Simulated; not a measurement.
# The gap of BaS (Fm-3m): a ladder of methods and an error budget, part 2 of 3

Wanted: the gap of BaS (Fm-3m) by functionals, hybrids and G0W0, carried to the basis limit, with what remains uncertain.

Density functionals, hybrids, G0W0, plane waves, PAW. Known limits of the many-body steps: not at the basis limit; no spin-orbit coupling.

So far. Step 7 (PBE0): The gap stands +1.60 eV against PBE. Step 8 (DDH-PBE0): The gap stands +1.33 eV against PBE; the share of exchange is 0.209, one over an ε∞ of 4.8.

In doubt: masses and optical values from hybrid runs of this build are listed as unsure (step 13), which bears on the screening that GW takes from such a start.

### 9. Dielectric tensor

ε∞ sets how strongly the crystal screens. Perturbation theory gives it with local fields and without a sum over empty bands.

This step: dielectric response by perturbation theory, PBE, plane waves, PAW; PAW set soft_1.

input.yaml reads:

```yaml
crystal:
  lattice:
    - [0.0, 3.19375, 3.19375]
    - [3.19375, 0.0, 3.19375]
    - [3.19375, 3.19375, 0.0]
  atoms:
    - { symbol: Ba, position: [0.0, 0.0, 0.0] }
    - { symbol: S, position: [0.5, 0.5, 0.5] }
kpoints:
  mp_grid: { grid: [6, 6, 6] }
hamiltonian:
  xc: pbe
  pseudopotentials: { kind: paw, paw: { folder: soft_1 } }
scf:
  occupations: { method: fixed }
dielectric: {}
```

Started as:

```console
$ dft run input.yaml --threads 24 --pin off --max-ram 82944MiB --backend cuda --events-out ev --progress --plain --runs-dir out --devices 1 --max-vram 78GiB
```

Numbers of over 12 decimals in the logs are rounded to 6 here.

What it wrote:

```text
GPUs: using 1 of 1 available (devices: 1).
[...]
GPU FFT provider: cuFFT
GPU libraries: cuBLAS 13.8.1, cuFFT 12.4.0, cuSOLVER 12.3.2
[...]
Crystal: 2 atoms, lattice volume = 65.153 Å³
Basis set: ecut = 420 eV, 1243 PW (Γ), exchange–correlation on 64×64×64 points (8 copies of the dense FFT grid, shifted against one another)
Bands: 12, of which v1, the nominal top of the filled ones, is band 8 counted from 1 (7 counted from 0)
Symmetry: 48 space group operations
k-points: 30 of 216 (irreducible under 8 space group operations, time reversal used)
[...]
GPU buffer pool allocated for 32768 grid points (all kernels)
[...]
SCF iter   1: F=—  HF=-6856.112837 eV  |F-HF|=—  |Δ(HF+E_count)|=         —  Δρ=2.17e-2  dr2=5.00e-1  ethr=3.10e-3  ⟨swp⟩=5.8  Hψ=2128  notcnv=0  defer=44
[...]
SCF iter   8: F=-6856.020692 eV  HF=-6856.020692 eV  |F-HF|=3.73e-11  |Δ(HF+E_count)|=   2.40e-9  Δρ=2.86e-7  dr2=7.36e-11  ethr=1.00e-12  ⟨swp⟩=5.5  Hψ=2798  notcnv=0
SCF 1 converged in 8 iterations: F = -6856.020692 eV  dr2 = 7.36e-11
[...]
the response reads at least the filled bands of the reference SCF and the lowest empty band at each k-point, and that SCF's band table does not vouch for those bands. The notice of the band table in this run's record says why
[...]
DFPT response loops at Γ: preconditioner auto → none (the input reference at scf.mixing.eps_inf says where Resta's filter doesn't serve); β = 0.50; Broyden in place of MSR1
[...]
GPU buffer pool allocated for 32768 grid points (all kernels)
GPU transforms: band sums: pruned to the plane-wave sphere, on 32×32×32
Eigensolver: Dense (28 Hₖ)
[...]
SCF 1 converged in 2 iterations: F = -6856.019367 eV  dr2 = 6.13e-8
[...]
SCF converged after 8 iterations
Free energy (F): -6856.020692 eV
[...]
Internal energy: -6856.020692 eV  (E = F + TS)
E sigma→0 (E₀):  -6856.020692 eV
Fermi energy:    5.803663 eV
[...]
--- Band table (eV; the first three rows and the last of 30) ---
  k-point 0: bands = [... 4 lower, -4.4856, 5.8037, 5.8037, 5.8037, 9.4928, 9.7699, 9.7699, 9.7699]
  k-point 1: bands = [... 4 lower, -3.9967, 5.1848, 5.4887, 5.4887, 9.7694, 10.1560, 10.1560, 10.4521]
  k-point 2: bands = [... 4 lower, -3.4470, 4.3060, 4.9959, 4.9959, 10.2680, 11.2000, 11.2000, 11.9112]
  k-point 29: bands = [... 4 lower, -3.9617, 4.9604, 5.3482, 5.4768, 9.0546, 11.3088, 12.0657, 12.8279]
--- Dielectric response (ions clamped): 3 representative field directions + reference, inside a basis on a mesh of 216 k-points (Σ response iterations 12) ---
  ε∞ (high-frequency dielectric tensor):
        4.787465    -0.000000    -0.000000
       -0.000000     4.787465     0.000000
       -0.000000     0.000000     4.787465
  Born effective charges Z* (e; rows j = field, columns β = displacement):
    site 0:
         2.60849   -0.00000    0.00000
        -0.00000    2.60849   -0.00000
         0.00000   -0.00000    2.60849
    site 1:
        -2.60849    0.00000   -0.00000
         0.00000   -2.60849    0.00000
        -0.00000    0.00000   -2.60849
  Z* charge neutrality: 3.383e-3 e pre-enforcement
  solved inside a basis spanned on kpoints, on 6×6×6 k-points, its susceptibility summed on 10×10×10: ε∞ is read to err by 1.4e-2, Z* by 1.3e-2 e (field_mesh: kpoints solves on kpoints); Z* is corrected for what the basis lacks
```

Wall time 3.1 s (1 × NVIDIA GB200 (shared by 2 runs) with 24 threads of Arm Neoverse V2, shared host); peak memory 1.1 GiB; 21 s of CPU time.

Numbers from this step:

| Quantity | Value |
| --- | --- |
| stated error of ε∞ | 0.014 |

One over ε∞ averages 0.21, somewhat under the quarter of exact exchange in PBE0.

High-frequency dielectric tensor:

```
4.79 0.00 0.00
0.00 4.79 0.00
0.00 0.00 4.79
```

### 10. G0W0, 4×4×4 mesh, 68 empty bands, screening to 60 eV, PAW set soft_1 files

G0W0 replaces the xc potential by the self-energy, built once from these orbitals. Only a window of levels is corrected, while the sums run over the empty bands that the input names. This step takes PAW set soft_1 files.

This step: G0W0 on PBE, plane waves, PAW; PAW set soft_1.

input.yaml, the sections that differ from step 9:

```yaml
kpoints:
  mp_grid: { grid: [4, 4, 4] }
gw:
  n_empty_bands: 68
  ecut_chi: 60
  qp_bands: [v2, c2]
  qp_kpoints: band_edges
  screening: { model: contour_deformation }
# crystal, hamiltonian, scf: as in step 9
# dielectric: removed
```

What it wrote:

```text
GPUs: using 1 of 1 available (devices: 1).
[...]
GPU FFT provider: cuFFT
GPU libraries: cuBLAS 13.8.1, cuFFT 12.4.0, cuSOLVER 12.3.2
[...]
Crystal: 2 atoms, lattice volume = 65.153 Å³
Basis set: ecut = 420 eV, 1243 PW (Γ)
Bands: 12, of which v1, the nominal top of the filled ones, is band 8 counted from 1 (7 counted from 0)
Symmetry: 48 space group operations
[...]
k-points: 8 of 64
[...]
2    10     11.4422    -6.9739    -4.1542   -11.9418  0.7652    12.2764    12.2559  root
[...]
7     7      5.3850   -17.2865     2.5296   -14.0996  0.7581     4.7190     4.7277  root
     7     8      5.3850   -17.2865     2.5296   -14.0996  0.7581     4.7190     4.7277  root
     7     9     10.1022    -5.7881    -3.8212   -10.3166  0.7897    10.8174    10.8095  root
     7    10     10.1022    -5.7881    -3.8212   -10.3166  0.7897    10.8174    10.8095  root
[key lines of the parts left out:]
SCF converged after 7 iterations
Free energy (F): -6856.016641 eV
Fermi energy:    5.808615 eV
```

Elapsed: 1.6 s, on 1 × NVIDIA GB200 (shared by 2 runs) with 24 threads; peak memory 1.2 GiB.

This step gave:

```
bands summed                                 : 76
RPA ε∞ on this mesh (eigenvalues)            : 4.661, 4.661, 4.661
plane waves in the screening matrix          : 65
G0W0 gap on the mesh                         : 3.233 eV
k of the valence top                         : 0, 0, 0
k of the conduction bottom                   : 0, -0.5, -0.5
starting gap on the mesh                     : 2.202 eV
least direct G0W0 gap on the computed points : 3.368 eV
```

The gap on the mesh goes from 2.20 eV to 3.23 eV, a correction of +1.03 eV. Between the two edge states, bare exchange in place of the xc potential would open the gap by 6.91 eV, and correlation takes back 5.88 eV.

### 11. G0W0, 4×4×4 mesh, 194 empty bands, screening to 120 eV, PAW set soft_1 files

Bands and screening cutoff are moved together, since each hides the error of the other.

Changes to input.yaml since step 10:

```diff
@@ -16,4 +16,4 @@
 gw:
-  n_empty_bands: 68
-  ecut_chi: 60
+  n_empty_bands: 194
+  ecut_chi: 120
   qp_bands: [v2, c2]
```

What it wrote:

```text
GPUs: using 1 of 1 available (devices: 1).
[...]
GPU FFT provider: cuFFT
GPU libraries: cuBLAS 13.8.1, cuFFT 12.4.0, cuSOLVER 12.3.2
[...]
Crystal: 2 atoms, lattice volume = 65.153 Å³
Basis set: ecut = 420 eV, 1243 PW (Γ)
Bands: 12, of which v1, the nominal top of the filled ones, is band 8 counted from 1 (7 counted from 0)
Symmetry: 48 space group operations
[...]
k-points: 8 of 64
[...]
2    10     11.4422    -6.9739    -4.4135   -11.9418  0.7622    12.0045    11.9966  root
[...]
7     7      5.3850   -17.2865     2.2283   -14.0996  0.7531     4.4066     4.4264  root
     7     8      5.3850   -17.2865     2.2283   -14.0996  0.7531     4.4066     4.4264  root
     7     9     10.1022    -5.7881    -4.0316   -10.3166  0.7873    10.6019    10.5990  root
     7    10     10.1022    -5.7881    -4.0316   -10.3166  0.7873    10.6019    10.5990  root
[key lines of the parts left out:]
SCF converged after 7 iterations
Free energy (F): -6856.016641 eV
Fermi energy:    5.808615 eV
```

It took 2.2 s on 1 × NVIDIA GB200 (shared by 2 runs) with 24 threads; peak memory 1.2 GiB.

This step gave:

| Property | Result |
| --- | --- |
| bands summed | 202 |
| RPA ε∞ on this mesh (eigenvalues) | 4.646, 4.646, 4.646 |
| plane waves in the screening matrix | 181 |
| G0W0 gap on the mesh | 3.408 eV |
| k of the valence top | 0, 0, 0 |
| k of the conduction bottom | 0, -0.5, -0.5 |
| starting gap on the mesh | 2.202 eV |
| least direct G0W0 gap on the computed points | 3.538 eV |

Against the run with 4×4×4 mesh, 68 empty bands, screening to 60 eV, PAW set soft_1 files, the gap moves by +0.17 eV.

### 12. G0W0, 4×4×4 mesh, 418 empty bands, screening to 200 eV, PAW set soft_1 files

Changes to input.yaml since step 11:

```diff
@@ -16,4 +16,4 @@
 gw:
-  n_empty_bands: 194
-  ecut_chi: 120
+  n_empty_bands: 418
+  ecut_chi: 200.0
   qp_bands: [v2, c2]
```

What it wrote:

```text
GPUs: using 1 of 1 available (devices: 1).
[...]
GPU FFT provider: cuFFT
GPU libraries: cuBLAS 13.8.1, cuFFT 12.4.0, cuSOLVER 12.3.2
[...]
Crystal: 2 atoms, lattice volume = 65.153 Å³
Basis set: ecut = 420 eV, 1243 PW (Γ)
Bands: 12, of which v1, the nominal top of the filled ones, is band 8 counted from 1 (7 counted from 0)
Symmetry: 48 space group operations
[...]
k-points: 8 of 64
[...]
GPU buffer pool allocated for 32768 grid points (all kernels)
[...]
SCF iter   1: F=—  HF=-6856.108006 eV  |F-HF|=—  |Δ(HF+E_count)|=         —  Δρ=2.16e-2  dr2=4.94e-1  ethr=3.10e-3  ⟨swp⟩=5.5  Hψ=562  notcnv=0  defer=10
[...]
SCF iter   7: F=-6856.016641 eV  HF=-6856.016641 eV  |F-HF|=1.12e-9  |Δ(HF+E_count)|=   2.56e-7  Δρ=1.85e-6  dr2=2.37e-9  ethr=6.25e-10  ⟨swp⟩=6.6  Hψ=635  notcnv=0
SCF 1 converged in 7 iterations: F = -6856.016641 eV  dr2 = 2.37e-9
[...]
G₀W₀ screening: q 1/8
[... further progress lines ...]
[...]
SCF converged after 7 iterations
Free energy (F): -6856.016641 eV
[...]
Internal energy: -6856.016641 eV  (E = F + TS)
E sigma→0 (E₀):  -6856.016641 eV
Fermi energy:    5.808615 eV
[...]
--- Band table (eV; the first three rows and the last of 8) ---
  k-point 0: bands = [... 4 lower, -4.4796, 5.8086, 5.8086, 5.8086, 9.4954, 9.7703, 9.7703, 9.7703]
  k-point 1: bands = [... 4 lower, -3.6884, 4.7127, 5.2296, 5.2296, 9.9301, 10.6110, 10.6110, 11.2753]
  k-point 2: bands = [... 4 lower, -3.2288, 3.9527, 4.7957, 4.7957, 11.3587, 11.4422, 12.2154, 12.2154]
  k-point 7: bands = [... 4 lower, -3.8362, 4.7503, 5.3850, 5.3850, 10.1022, 10.1022, 12.1710, 12.7256]
[...]
0     7      5.8086   -17.6004     1.9770   -14.5689  0.7505     4.7313     4.7542  root
     0     8      5.8086   -17.6004     1.9770   -14.5689  0.7505     4.7313     4.7542  root
     0     9      9.4954    -5.5856    -3.8461    -9.6112  0.8052     9.6754     9.6749  root
     0    10      9.7703    -5.4150    -4.0750    -9.9499  0.7975    10.2339    10.2302  root
     2     7      4.7957   -16.7367     2.2973   -13.3514  0.7389     3.6762     3.7077  root
     2     8      4.7957   -16.7367     2.2973   -13.3514  0.7389     3.6762     3.7077  root
     2     9     11.3587    -4.9556    -4.1272    -9.4392  0.7854    11.7168    11.7151  root
     2    10     11.4422    -6.9739    -4.5253   -11.9418  0.7603    11.8898    11.8848  root
     3     7      5.6681   -17.4671     2.0054   -14.3919  0.7508     4.5742     4.5984  root
     3     8      5.6681   -17.4671     2.0054   -14.3919  0.7508     4.5742     4.5984  root
     3     9      8.6845    -4.8924    -3.7974    -9.0141  0.8046     9.0103     9.0088  root
     3    10     10.5844    -6.0577    -4.0866   -10.4866  0.7963    10.9287    10.9267  root
     5     7      4.8727   -16.8856     2.2835   -13.5161  0.7396     3.7560     3.7867  root
     5     8      5.4097   -17.0748     2.0340   -13.9519  0.7518     4.2945     4.3208  root
     5     9     10.3040    -5.9686    -4.1366   -10.5260  0.7863    10.7289    10.7248  root
     5    10     11.1467    -5.7185    -4.5135   -10.8212  0.7812    11.7428    11.7359  root
     6     7      5.7035   -17.7308     2.0315   -14.6213  0.7511     4.6010     4.6255  root
     6     8      5.7035   -17.7308     2.0315   -14.6213  0.7511     4.6010     4.6255  root
     6     9      8.0106    -4.7777    -3.6177    -8.6547  0.8079     8.2707     8.2698  root
     6    10     11.8299    -7.4755    -4.3843   -12.5904  0.7897    12.5702    12.5605  root
     7     7      5.3850   -17.2865     2.0823   -14.0996  0.7521     4.2530     4.2803  root
     7     8      5.3850   -17.2865     2.0823   -14.0996  0.7521     4.2530     4.2803  root
     7     9     10.1022    -5.7881    -4.1115   -10.3166  0.7869    10.5210    10.5191  root
     7    10     10.1022    -5.7881    -4.1115   -10.3166  0.7869    10.5210    10.5191  root
```

It took 2.6 s on 1 × NVIDIA GB200 (shared by 2 runs) with 24 threads; peak memory 1.5 GiB; 7.8 s of CPU time.

Numbers from this step:

* bands summed: 426
* RPA ε∞ on this mesh (eigenvalues): 4.644, 4.644, 4.644
* plane waves in the screening matrix: 411
* q-points in the mesh: 64
* G0W0 gap on the mesh: 3.516 eV
* k of the valence top: 0, 0, 0
* k of the conduction bottom: 0, -0.5, -0.5
* starting gap on the mesh: 2.202 eV
* Z at the valence top: 0.7505
* Z at the conduction bottom: 0.8079
* least direct G0W0 gap on the computed points: 3.644 eV

Against the run with 4×4×4 mesh, 194 empty bands, screening to 120 eV, PAW set soft_1 files, the gap moves by +0.11 eV.

Limits: finite bands, cutoff and mesh; no spin-orbit coupling. v1 is the top filled band, c1 the lowest empty one. Levels before and after the correction, in eV, zero at the valence-band top of each column:

|  | conduction bottom | valence top |
| --- | --- | --- |
| Kohn-Sham | 2.20 | 0.00 |
| G0W0 | 3.52 | 0.00 |

|  | level | occupation | energy (eV) |
| --- | --- | --- | --- |
| Kohn-Sham | Γ v2-v1 | 2 | 0.000 |
| Kohn-Sham | Γ c1 | 0 | 3.687 |
| Kohn-Sham | Γ c2 | 0 | 3.962 |
| Kohn-Sham | (0 -0.5 -0.5) v2-v1 | 2 | -0.105 |
| Kohn-Sham | (0 -0.5 -0.5) c1 | 0 | 2.202 |
| Kohn-Sham | (0 -0.5 -0.5) c2 | 0 | 6.021 |
| G0W0 | Γ v2-v1 | 2 | 0.000 |
| G0W0 | Γ c1 | 0 | 4.921 |
| G0W0 | Γ c2 | 0 | 5.476 |
| G0W0 | (0 -0.5 -0.5) v2-v1 | 2 | -0.129 |
| G0W0 | (0 -0.5 -0.5) c1 | 0 | 3.516 |
| G0W0 | (0 -0.5 -0.5) c2 | 0 | 7.806 |

How the two edges are built up, in eV (the quasiparticle level is the starting level plus Σx plus Σc less Vxc):

```
      run               edge  start      Σx     Σc     Vxc     Z    QP
 76 bands        valence top   5.81  -17.60   2.47  -14.57  0.76  5.24
 76 bands  conduction bottom   8.01   -4.78  -3.41   -8.65  0.81  8.48
202 bands        valence top   5.81  -17.60   2.14  -14.57  0.75  4.91
202 bands  conduction bottom   8.01   -4.78  -3.57   -8.65  0.81  8.32
426 bands        valence top   5.81  -17.60   1.98  -14.57  0.75  4.75
426 bands  conduction bottom   8.01   -4.78  -3.62   -8.65  0.81  8.27
```

### 13. G0W0@HSE06, 4×4×4 mesh, 194 empty bands, screening to 120 eV, PAW set soft_1 files

The same correction from a different start measures what one shot leaves open. Bands and cutoff differ from the step before, so it is read against an earlier run that matches them.

This step: G0W0 on HSE06, plane waves, PAW; PAW set soft_1.

Changes to input.yaml since step 12:

```diff
@@ -11,3 +11,3 @@
 hamiltonian:
-  xc: pbe
+  xc: hse06
   pseudopotentials: { kind: paw, paw: { folder: soft_1 } }
@@ -16,4 +16,4 @@
 gw:
-  n_empty_bands: 418
-  ecut_chi: 200.0
+  n_empty_bands: 194
+  ecut_chi: 120
   qp_bands: [v2, c2]
```

What it wrote:

```text
GPUs: using 1 of 1 available (devices: 1).
[...]
Crystal: 2 atoms, lattice volume = 65.153 Å³
Basis set: ecut = 420 eV, 1243 PW (Γ)
Bands: 12, of which v1, the nominal top of the filled ones, is band 8 counted from 1 (7 counted from 0)
Symmetry: 48 space group operations
[...]
k-points: 8 of 64
[...]
2     9     11.7266    -4.5359    -3.7315    -8.4752  0.8198    11.9351    11.9344  root
     2    10     11.9505    -6.6352    -4.0996   -11.0729  0.7963    12.2899    12.2886  root
[...]
7     7      4.6874   -17.3967     1.9605   -14.8831  0.7863     4.1302     4.1342  root
     7     8      4.6874   -17.3967     1.9605   -14.8831  0.7863     4.1302     4.1342  root
     7     9     10.5025    -5.4520    -3.7667    -9.5333  0.8191    10.8185    10.8172  root
     7    10     10.5025    -5.4520    -3.7667    -9.5333  0.8191    10.8185    10.8172  root
[key lines of the parts left out:]
Free energy (F): -6861.622576 eV
Fermi energy:    5.157370 eV
```

Elapsed: 6.2 s, on 1 × NVIDIA GB200 (shared by 2 runs) with 24 threads; peak memory 1.3 GiB; 19 s of CPU time.

Numbers from this step:

| Property | Result |
| --- | --- |
| bands summed | 202 |
| RPA ε∞ on this mesh (eigenvalues) | 3.778, 3.778, 3.778 |
| plane waves in the screening matrix | 181 |
| G0W0 gap on the mesh | 3.874 eV |
| k of the valence top | 0, 0, 0 |
| k of the conduction bottom | 0, -0.5, -0.5 |
| starting gap on the mesh | 3.114 eV |
| least direct G0W0 gap on the computed points | 4.011 eV |

Against the run with 4×4×4 mesh, 194 empty bands, screening to 120 eV, PAW set soft_1 files on PBE, the gap moves by +0.47 eV, while the start moved by +0.91 eV.

### 14. G0W0@PBE, 4×4×4 mesh, 194 empty bands, screening to 120 eV, plasmon pole, PAW set soft_1 files

A plasmon pole stands in for the full frequency dependence of the screening; this run shows what that costs in accuracy.

This step: G0W0 on PBE, plane waves, PAW; PAW set soft_1.

Changes to input.yaml since step 13:

```diff
@@ -11,3 +11,3 @@
 hamiltonian:
-  xc: hse06
+  xc: pbe
   pseudopotentials: { kind: paw, paw: { folder: soft_1 } }
@@ -20,2 +20,2 @@
   qp_kpoints: band_edges
-  screening: { model: contour_deformation }
+  screening: { model: godby_needs }
```

What it wrote:

```text
GPUs: using 1 of 1 available (devices: 1).
[...]
GPU FFT provider: cuFFT
GPU libraries: cuBLAS 13.8.1, cuFFT 12.4.0, cuSOLVER 12.3.2
[...]
Crystal: 2 atoms, lattice volume = 65.153 Å³
Basis set: ecut = 420 eV, 1243 PW (Γ)
Bands: 12, of which v1, the nominal top of the filled ones, is band 8 counted from 1 (7 counted from 0)
Symmetry: 48 space group operations
[...]
k-points: 8 of 64
[...]
2    10     11.4422    -6.9739    -4.3272   -11.9418  0.8133    12.0928    12.0829  root
[...]
7     7      5.3850   -17.2865     2.2558   -14.0996  0.7566     4.4518     4.4539  root
     7     8      5.3850   -17.2865     2.2558   -14.0996  0.7566     4.4518     4.4539  root
     7     9     10.1022    -5.7881    -4.0031   -10.3166  0.8161    10.6288    10.6275  root
     7    10     10.1022    -5.7881    -4.0031   -10.3166  0.8161    10.6288    10.6275  root
[key lines of the parts left out:]
SCF converged after 7 iterations
Free energy (F): -6856.016641 eV
Fermi energy:    5.808615 eV
```

The job ended after 2.5 s (1 × NVIDIA GB200 (shared by 2 runs) with 24 threads; peak memory 1.2 GiB; 8 s of CPU time).

This step gave:

| Quantity | Value |
| --- | --- |
| bands summed | 202 |
| plasmon-pole fit frequency | 18.40 eV |
| RPA ε∞ on this mesh (eigenvalues) | 4.646, 4.646, 4.646 |
| plane waves in the screening matrix | 181 |
| G0W0 gap on the mesh | 3.368 eV |
| k of the valence top | 0, 0, 0 |
| k of the conduction bottom | 0, -0.5, -0.5 |
| starting gap on the mesh | 2.202 eV |
| least direct G0W0 gap on the computed points | 3.498 eV |

Against the run with 4×4×4 mesh, 194 empty bands, screening to 120 eV, PAW set soft_1 files, the gap moves by −0.04 eV.

(Part 2 of 3 ends here.)

[Paths, hosts, dates, memory and timing lines, banners, echoed tables and standing remarks are left out of the program output.]

[Logs are printed without paths, hosts, clocks, repeated set-up lines and the standing remarks that a program may print on its own settings, such as how far it seeks lower states.]

[Runs of the session that timed out or met a known fault of the program may be left out.]

[Cells called generated may have been cut or substituted from an entry of the Crystallography Open Database or the Materials Project.]

[Hosts, paths, dates, database ids (printed as entryN), source tags and the programs' standing remarks are cut or masked in the printed files.]
